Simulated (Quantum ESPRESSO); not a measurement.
**CaCo2P2: parallel and opposed starts**

Aim: find out which collinear order of CaCo2P2 costs least.

Method: PBEsol; plane waves with GBRV 1.5 PBEsol potentials, no spin-orbit coupling, in Quantum ESPRESSO 7.5.

**Measured values to reproduce.**

“Physical Properties of Metallic Antiferromagnetic CaCo1.86As2 Single Crystals” (2014, arxiv:1402.6725) quotes from earlier work for CaCo2P2, ThCr2Si2-type (literature value): moment (ordered moment per Co, in ab plane) 0.32 ± 0.02 μB [Literature value cited for comparison].

### 1. The structure

The structure is tetragonal, space group I4/mmm (No. 139). The conventional cell has a = 3.846 Å, b = 3.846 Å, c = 9.520 Å, α = 90.00°, β = 90.00°, γ = 90.00°. Nearest to Ca lie 10 P at 3.00 to 3.48 Å and 8 Co at 3.06 Å. Nearest to Co lie 4 P at 2.22 Å and 4 Co at 2.72 Å and 4 Ca at 3.06 Å. Nearest to P lie 4 Co at 2.22 Å and 5 P at 2.56 to 3.50 Å and 5 Ca at 3.00 to 3.48 Å. Farther neighbours are not listed.

The cell comes from Materials Project 2023-11-01, a database of computed structures, and need not be the stable phase.

### 2. Start 1: ferro ++

The signs are those of the starting moments on the seeded atoms, the atoms that are given a moment.

Contents of pw.in:

```
&CONTROL
  calculation = 'scf'
  prefix = 'pwscf'
  outdir = './tmp'
  pseudo_dir = './pseudo'
  disk_io = 'nowf'
/
&SYSTEM
  ibrav = 0
  celldm(1) = 8
  nat = 5
  ntyp = 3
  ecutwfc = 40
  ecutrho = 280
  nbnd = 39
  occupations = 'smearing'
  smearing = 'fd'
  degauss = 0.00734986
  nspin = 2
  starting_magnetization(1) = 0
  starting_magnetization(2) = 0.1176
  starting_magnetization(3) = 0
/
&ELECTRONS
  conv_thr = 1d-08
  electron_maxstep = 150
  mixing_beta = 0.3
/
ATOMIC_SPECIES
Ca     40.0780 ca_pbesol_v1.uspp.F.UPF
Co     58.9332 co_pbesol_v1.2.uspp.F.UPF
P      30.9738 p_pbesol_v1.5.uspp.F.UPF
CELL_PARAMETERS alat
  -0.4541865178583    0.4541865178583    1.1243732736236
   0.4541865178583   -0.4541865178583    1.1243732736236
   0.4541865178583    0.4541865178583   -1.1243732736236
ATOMIC_POSITIONS crystal
Ca      0.0000000000    0.0000000000    0.0000000000
Co      0.2500000000    0.7500000000    0.5000000000
Co      0.7500000000    0.2500000000    0.5000000000
P       0.6343299000    0.6343299000    0.0000000000
P       0.3656701000    0.3656701000    0.0000000000
K_POINTS automatic
14 14 14 0 0 0
```

Run with:

```
OMP_NUM_THREADS=1 mpirun -n 4 pw.x -nk 4 -in pw.in > pw.out
```

The program printed:

```text
Program PWSCF v.7.5 starts

     Message from routine setup:
     using ibrav=0 with symmetry is DISCOURAGED, use correct ibrav instead

     K-points division:     npool     =       4
     Subspace diagonalization in iterative solution of the eigenvalue problem:

     G-vector sticks info
     --------------------
     sticks:   dense  smooth     PW     G-vecs:    dense   smooth      PW
     Sum        2065    1169    425                37631    16257    3549

     Using Slab Decomposition

     bravais-lattice index     =            0
     lattice parameter (alat)  =       8.0000  a.u.
     unit-cell volume          =     475.0168 (a.u.)^3
     number of atoms/cell      =            5
     number of atomic types    =            3
     number of electrons       =        54.00
     number of Kohn-Sham states=           39
     kinetic-energy cutoff     =      40.0000  Ry
     charge density cutoff     =     280.0000  Ry
     scf convergence threshold =      1.0E-08
     mixing beta               =       0.3000
     number of iterations used =            8  plain     mixing
     Exchange-correlation= SLA  PW   PSX  PSC
                           (   1   4  10   8   0   0   0)

     celldm(1)=   8.000000  celldm(2)=   0.000000  celldm(3)=   0.000000
     celldm(4)=   0.000000  celldm(5)=   0.000000  celldm(6)=   0.000000

     crystal axes: (cart. coord. in units of alat)
               a(1) = (  -0.454187   0.454187   1.124373 )
               a(2) = (   0.454187  -0.454187   1.124373 )
               a(3) = (   0.454187   0.454187  -1.124373 )

     reciprocal axes: (cart. coord. in units 2 pi/alat)
               b(1) = ( -0.000000  1.100869  0.444692 )
               b(2) = (  1.100869 -0.000000  0.444692 )
               b(3) = (  1.100869  1.100869  0.000000 )

     PseudoPot. # 1 for Ca read from file:
     ca_pbesol_v1.uspp.F.UPF
     Pseudo is Ultrasoft + core correction, Zval = 10.0
     Generated by new atomic code, or converted to UPF format
     Using radial grid of  845 points,  6 beta functions with:
                l(1) =   0
                l(2) =   0
                l(3) =   1
                l(4) =   1
                l(5) =   2
                l(6) =   2
     Q(r) pseudized with  8 coefficients,  rinner =    1.500   1.500   1.500
                                                       1.500   1.500

     PseudoPot. # 2 for Co read from file:
     co_pbesol_v1.2.uspp.F.UPF
     Pseudo is Ultrasoft + core correction, Zval = 17.0
     Generated by new atomic code, or converted to UPF format
     Using radial grid of  863 points,  6 beta functions with:
                l(1) =   0
                l(2) =   0
                l(3) =   1
                l(4) =   1
                l(5) =   2
                l(6) =   2
     Q(r) pseudized with  8 coefficients,  rinner =    1.200   1.200   1.200
                                                       1.200   1.200

     PseudoPot. # 3 for P  read from file:
     p_pbesol_v1.5.uspp.F.UPF
     Pseudo is Ultrasoft + core correction, Zval =  5.0
     Generated by new atomic code, or converted to UPF format
     Using radial grid of  903 points,  6 beta functions with:
                l(1) =   0
                l(2) =   0
                l(3) =   1
                l(4) =   1
                l(5) =   2
                l(6) =   2
     Q(r) pseudized with  8 coefficients,  rinner =    1.300   1.300   1.300
                                                       1.300   1.300

     atomic species   valence    mass     pseudopotential
     Ca               10.00    40.07800     Ca( 1.00)
     Co               17.00    58.93320     Co( 1.00)
     P                 5.00    30.97380     P ( 1.00)

     Starting magnetic structure
     atomic species   magnetization
     Ca              0.000
     Co              0.118
     P               0.000

     16 Sym. Ops., with inversion, found

   Cartesian axes

     site n.     atom                  positions (alat units)
         1        Ca     tau(   1) = (   0.0000000   0.0000000   0.0000000  )
         2        Co     tau(   2) = (   0.4541865   0.0000000   0.5621866  )
         3        Co     tau(   3) = (   0.0000000   0.4541865   0.5621866  )
         4        P      tau(   4) = (  -0.0000000  -0.0000000   1.4264472  )
         5        P      tau(   5) = (  -0.0000000  -0.0000000   0.8222994  )

     number of k points=   244  Fermi-Dirac smearing, width (Ry)=  0.0073

     Number of k-points >= 100: set verbosity='high' to print them.

     Dense  grid:    37631 G-vectors     FFT dimensions: (  60,  60,  60)

     Smooth grid:    16257 G-vectors     FFT dimensions: (  45,  45,  45)

     Check: negative core charge=   -0.000022
     Generating pointlists ...
     new r_m :   0.2928 (alat units)  2.3423 (a.u.) for type    1
     new r_m :   0.2159 (alat units)  1.7272 (a.u.) for type    2
     new r_m :   0.2159 (alat units)  1.7272 (a.u.) for type    3

     Initial potential from superposition of free atoms

     starting charge      51.9945, renormalised to      54.0000
     Starting wfcs are   44 randomized atomic wfcs

     Self-consistent Calculation

     iteration #  1     ecut=    40.00 Ry     beta= 0.30
     Davidson diagonalization with overlap
     ethr =  1.00E-02,  avg # of iterations =  4.7

     total energy              =    -694.04465923 Ry
     estimated scf accuracy    <      23.08166993 Ry

     total magnetization       =     2.11 Bohr mag/cell
     absolute magnetization    =     2.43 Bohr mag/cell

     iteration #  2     ecut=    40.00 Ry     beta= 0.30
     Davidson diagonalization with overlap
     ethr =  1.00E-02,  avg # of iterations =  3.0

     total energy              =    -701.42016908 Ry
     estimated scf accuracy    <      28.78612437 Ry

     total magnetization       =     0.17 Bohr mag/cell
     absolute magnetization    =     0.22 Bohr mag/cell

     iteration #  3     ecut=    40.00 Ry     beta= 0.30
     Davidson diagonalization with overlap
     ethr =  1.00E-02,  avg # of iterations =  2.0

     total energy              =    -702.17932410 Ry
     estimated scf accuracy    <       3.26189121 Ry

     total magnetization       =     0.87 Bohr mag/cell
     absolute magnetization    =     0.99 Bohr mag/cell

     [... further iterations left out ...]

     iteration # 14     ecut=    40.00 Ry     beta= 0.30
     Davidson diagonalization with overlap
     ethr =  7.37E-09,  avg # of iterations =  2.7

     total energy              =    -702.68934645 Ry
     estimated scf accuracy    <       0.00000044 Ry

     total magnetization       =     1.10 Bohr mag/cell
     absolute magnetization    =     1.21 Bohr mag/cell

     iteration # 15     ecut=    40.00 Ry     beta= 0.30
     Davidson diagonalization with overlap
     ethr =  8.12E-10,  avg # of iterations =  2.7

     total energy              =    -702.68934672 Ry
     estimated scf accuracy    <       0.00000004 Ry

     total magnetization       =     1.10 Bohr mag/cell
     absolute magnetization    =     1.21 Bohr mag/cell

     iteration # 16     ecut=    40.00 Ry     beta= 0.30
     Davidson diagonalization with overlap
     ethr =  7.11E-11,  avg # of iterations =  3.1

     total energy              =    -702.68934677 Ry
     estimated scf accuracy    <       0.00000006 Ry

     total magnetization       =     1.10 Bohr mag/cell
     absolute magnetization    =     1.21 Bohr mag/cell

     iteration # 17     ecut=    40.00 Ry     beta= 0.30
     Davidson diagonalization with overlap
     ethr =  7.11E-11,  avg # of iterations =  1.8

     Magnetic moment per site  (integrated on atomic sphere of radius R)
     atom   1 (R=0.293)  charge=  8.5326  magn=  0.0063
     atom   2 (R=0.216)  charge= 15.0915  magn=  0.5378
     atom   3 (R=0.216)  charge= 15.0915  magn=  0.5378
     atom   4 (R=0.216)  charge=  2.5080  magn=  0.0034
     atom   5 (R=0.216)  charge=  2.5080  magn=  0.0034

     End of self-consistent calculation

     Number of k-points >= 100: set verbosity='high' to print the bands.

     the Fermi energy is    13.5121 ev

!    total energy              =    -702.68934678 Ry
     estimated scf accuracy    <          3.7E-10 Ry
     smearing contrib. (-TS)   =      -0.00740089 Ry
     internal energy E=F+TS    =    -702.68194589 Ry

     The total energy is F=E-TS. E is the sum of the following terms:
     one-electron contribution =    -495.94233397 Ry
     hartree contribution      =     274.75476915 Ry
     xc contribution           =     -88.71069507 Ry
     ewald contribution        =    -392.78368599 Ry

     total magnetization       =     1.10 Bohr mag/cell
     absolute magnetization    =     1.21 Bohr mag/cell

     convergence has been achieved in  17 iterations

=------------------------------------------------------------------------------=
   JOB DONE.
=------------------------------------------------------------------------------=
```

Wall time 21 min (4 MPI ranks of Intel Xeon at 2.50GHz (Skylake/Cascade Lake), shared host); peak memory 1.1 GiB.

Spin moment in the atom's sphere by atom:

| atom | spin moment in the atom's sphere (μB) |
| --- | --- |
| Ca1 | 0.006 |
| Co2 | 0.538 |
| Co3 | 0.538 |
| P4 | 0.003 |
| P5 | 0.003 |

This step gave:

```
smearing term TS       : 0.1007 eV
magnetization          : 1.096 μB
absolute magnetization : 1.208 μB
final state            : ferromagnetic
```

### 3. Run 2 (antiferro +−)

pw.in: that of step 2 with these lines changed.

```diff
@@ -11,6 +11,6 @@
   nat = 5
-  ntyp = 3
+  ntyp = 4
   ecutwfc = 40
   ecutrho = 280
-  nbnd = 39
+  nbnd = 37
   occupations = 'smearing'
@@ -21,3 +21,4 @@
   starting_magnetization(2) = 0.1176
-  starting_magnetization(3) = 0
+  starting_magnetization(3) = -0.1176
+  starting_magnetization(4) = 0
 /
@@ -30,3 +31,4 @@
 Ca     40.0780 ca_pbesol_v1.uspp.F.UPF
-Co     58.9332 co_pbesol_v1.2.uspp.F.UPF
+Co1    58.9332 co_pbesol_v1.2.uspp.F.UPF
+Co2    58.9332 co_pbesol_v1.2.uspp.F.UPF
 P      30.9738 p_pbesol_v1.5.uspp.F.UPF
@@ -38,4 +40,4 @@
 Ca      0.0000000000    0.0000000000    0.0000000000
-Co      0.2500000000    0.7500000000    0.5000000000
-Co      0.7500000000    0.2500000000    0.5000000000
+Co1     0.2500000000    0.7500000000    0.5000000000
+Co2     0.7500000000    0.2500000000    0.5000000000
 P       0.6343299000    0.6343299000    0.0000000000
```

The program printed:

```text
[banner, memory and clock lines left out]
Program PWSCF v.7.5 starts

     Message from routine setup:
     using ibrav=0 with symmetry is DISCOURAGED, use correct ibrav instead

     bravais-lattice index     =            0
     lattice parameter (alat)  =       8.0000  a.u.
     unit-cell volume          =     475.0168 (a.u.)^3
     number of atoms/cell      =            5
     number of atomic types    =            4
     number of electrons       =        54.00
     number of Kohn-Sham states=           37
     kinetic-energy cutoff     =      40.0000  Ry
     charge density cutoff     =     280.0000  Ry
     scf convergence threshold =      1.0E-08
     mixing beta               =       0.3000
     number of iterations used =            8  plain     mixing
     Exchange-correlation= SLA  PW   PSX  PSC
                           (   1   4  10   8   0   0   0)

     celldm(1)=   8.000000  celldm(2)=   0.000000  celldm(3)=   0.000000
     celldm(4)=   0.000000  celldm(5)=   0.000000  celldm(6)=   0.000000

     crystal axes: (cart. coord. in units of alat)
               a(1) = (  -0.454187   0.454187   1.124373 )
               a(2) = (   0.454187  -0.454187   1.124373 )
               a(3) = (   0.454187   0.454187  -1.124373 )

     reciprocal axes: (cart. coord. in units 2 pi/alat)
               b(1) = ( -0.000000  1.100869  0.444692 )
               b(2) = (  1.100869 -0.000000  0.444692 )
               b(3) = (  1.100869  1.100869  0.000000 )

     PseudoPot. # 1 for Ca read from file:
     ca_pbesol_v1.uspp.F.UPF
     Pseudo is Ultrasoft + core correction, Zval = 10.0

     PseudoPot. # 2 for Co read from file:
     co_pbesol_v1.2.uspp.F.UPF
     Pseudo is Ultrasoft + core correction, Zval = 17.0

     PseudoPot. # 3 for Co read from file:
     co_pbesol_v1.2.uspp.F.UPF
     Pseudo is Ultrasoft + core correction, Zval = 17.0

     PseudoPot. # 4 for P  read from file:
     p_pbesol_v1.5.uspp.F.UPF
     Pseudo is Ultrasoft + core correction, Zval =  5.0

     atomic species   valence    mass     pseudopotential
     Ca               10.00    40.07800     Ca( 1.00)
     Co1              17.00    58.93320     Co( 1.00)
     Co2              17.00    58.93320     Co( 1.00)
     P                 5.00    30.97380     P ( 1.00)

     Starting magnetic structure
     atomic species   magnetization
     Ca              0.000
     Co1             0.118
     Co2            -0.118
     P               0.000

      8 Sym. Ops. (no inversion) found

   Cartesian axes

     site n.     atom                  positions (alat units)
         1        Ca     tau(   1) = (   0.0000000   0.0000000   0.0000000  )
         2        Co1    tau(   2) = (   0.4541865   0.0000000   0.5621866  )
         3        Co2    tau(   3) = (   0.0000000   0.4541865   0.5621866  )
         4        P      tau(   4) = (  -0.0000000  -0.0000000   1.4264472  )
         5        P      tau(   5) = (  -0.0000000  -0.0000000   0.8222994  )

     number of k points=   244  Fermi-Dirac smearing, width (Ry)=  0.0073

     Number of k-points >= 100: set verbosity='high' to print them.

     Dense  grid:    37631 G-vectors     FFT dimensions: (  60,  60,  60)

     Smooth grid:    16257 G-vectors     FFT dimensions: (  45,  45,  45)

     Check: negative core charge=   -0.000022
     Generating pointlists ...
     new r_m :   0.2928 (alat units)  2.3423 (a.u.) for type    1
     new r_m :   0.2159 (alat units)  1.7272 (a.u.) for type    2
     new r_m :   0.2159 (alat units)  1.7272 (a.u.) for type    3
     new r_m :   0.2159 (alat units)  1.7272 (a.u.) for type    4

     Initial potential from superposition of free atoms

     starting charge      51.9945, renormalised to      54.0000
     Starting wfcs are   44 randomized atomic wfcs

     Self-consistent Calculation

     iteration #  1     ecut=    40.00 Ry     beta= 0.30
     Davidson diagonalization with overlap
     ethr =  1.00E-02,  avg # of iterations =  4.0

     total energy              =    -694.54429705 Ry
     estimated scf accuracy    <      22.04540605 Ry

     total magnetization       =     0.00 Bohr mag/cell
     absolute magnetization    =     2.30 Bohr mag/cell

     iteration #  2     ecut=    40.00 Ry     beta= 0.30
     Davidson diagonalization with overlap
     ethr =  1.00E-02,  avg # of iterations =  3.0

     total energy              =    -701.35437841 Ry
     estimated scf accuracy    <      27.61745626 Ry

     total magnetization       =     0.00 Bohr mag/cell
     absolute magnetization    =     0.23 Bohr mag/cell

     [... further iterations left out ...]

     iteration # 18     ecut=    40.00 Ry     beta= 0.30
     Davidson diagonalization with overlap
     ethr =  3.77E-10,  avg # of iterations =  1.6

     total energy              =    -702.68741085 Ry
     estimated scf accuracy    <       0.00000002 Ry

     total magnetization       =     0.00 Bohr mag/cell
     absolute magnetization    =     0.00 Bohr mag/cell

     iteration # 19     ecut=    40.00 Ry     beta= 0.30
     Davidson diagonalization with overlap
     ethr =  4.63E-11,  avg # of iterations =  2.8

     Magnetic moment per site  (integrated on atomic sphere of radius R)
     atom   1 (R=0.293)  charge=  8.5312  magn=  0.0000
     atom   2 (R=0.216)  charge= 15.0951  magn=  0.0004
     atom   3 (R=0.216)  charge= 15.0951  magn=  0.0004
     atom   4 (R=0.216)  charge=  2.5060  magn=  0.0000
     atom   5 (R=0.216)  charge=  2.5060  magn=  0.0000

     End of self-consistent calculation

     Number of k-points >= 100: set verbosity='high' to print the bands.

     the Fermi energy is    13.5326 ev

!    total energy              =    -702.68741087 Ry
     estimated scf accuracy    <          3.7E-09 Ry
     smearing contrib. (-TS)   =      -0.01149650 Ry
     internal energy E=F+TS    =    -702.67591437 Ry

     The total energy is F=E-TS. E is the sum of the following terms:
     one-electron contribution =    -496.00898853 Ry
     hartree contribution      =     274.81317559 Ry
     xc contribution           =     -88.69641544 Ry
     ewald contribution        =    -392.78368599 Ry

     total magnetization       =     0.00 Bohr mag/cell
     absolute magnetization    =     0.00 Bohr mag/cell

     convergence has been achieved in  19 iterations
```

Wall time 19 min (4 MPI ranks); peak memory 1.1 GiB.

Spin moment in the atom's sphere by atom:

```
atom  spin moment in the atom's sphere (μB)
 Ca1                                 0.0000
 Co2                                 0.0004
 Co3                                 0.0004
  P4                                 0.0000
  P5                                 0.0000
```

This step gave:

| Item | Value |
| --- | --- |
| smearing term TS | 0.1564 eV |
| magnetization | 0 μB |
| absolute magnetization | 0 μB |
| final state | non-magnetic |

### 4. Ranking

An order is kept where moments of 0.15 μB or more survive with the typed signs; meshes match where a doubled cell samples the same k points as the first cell.

Orders:

```
       start    final state  typed order kept  energy over the lowest (meV a seeded atom)  largest site moment (μB)  net moment (μB a cell of the first run)  mesh matched  CPU time (s)
    ferro ++  ferromagnetic               yes                                           0                    0.5378                                    1.096           yes          4819
antiferro +-   non-magnetic                no                                       13.17                         0                                  8.79e-4           yes          4597
```

### 5. Summary of results

* lowest state found: ferromagnetic (from ferro ++)
* largest site moment: 0.538 μB
* state without moments: 13.2 meV a seeded atom higher

What this shows: At this level spin polarisation gains little. 1 start lost its moments. Only these 2 starts were compared; other wavevectors, canted and longer-period orders were not. A computed site moment is spin alone and hangs on the region that is counted: the program's spheres do not touch and miss the tail of the moment. Measured moments hold any orbital part as well, and belong to the order of the sample, which need not be the order of this run. Energies are free energies at an electronic temperature of 1160 K, which lowers moments and differences where the moments are itinerant.

Computed beside measured:

```
        quantity  measured   in the sphere
moment (Co) (μB)      0.32  0.54 (+68.1 %)
```

Measured values from arxiv:1402.6725 (2014).

How well it matches: The moment is off by +68.1 %. No cell relaxation is part of this session.

[Logs and program files are shortened in this print: banners, set-up blocks, solver, clock and traceback lines can be left out without a mark of their own.]

[Logs are printed without paths, hosts, clocks, repeated set-up lines and the standing remarks that a program may print on its own settings, such as how far it seeks lower states.]

[Hosts, paths, dates, database ids (printed as entryN), source tags and the programs' standing remarks are cut or masked in the printed files.]

[Where a cell is said to come from a database of computed structures, the database is the Materials Project.]
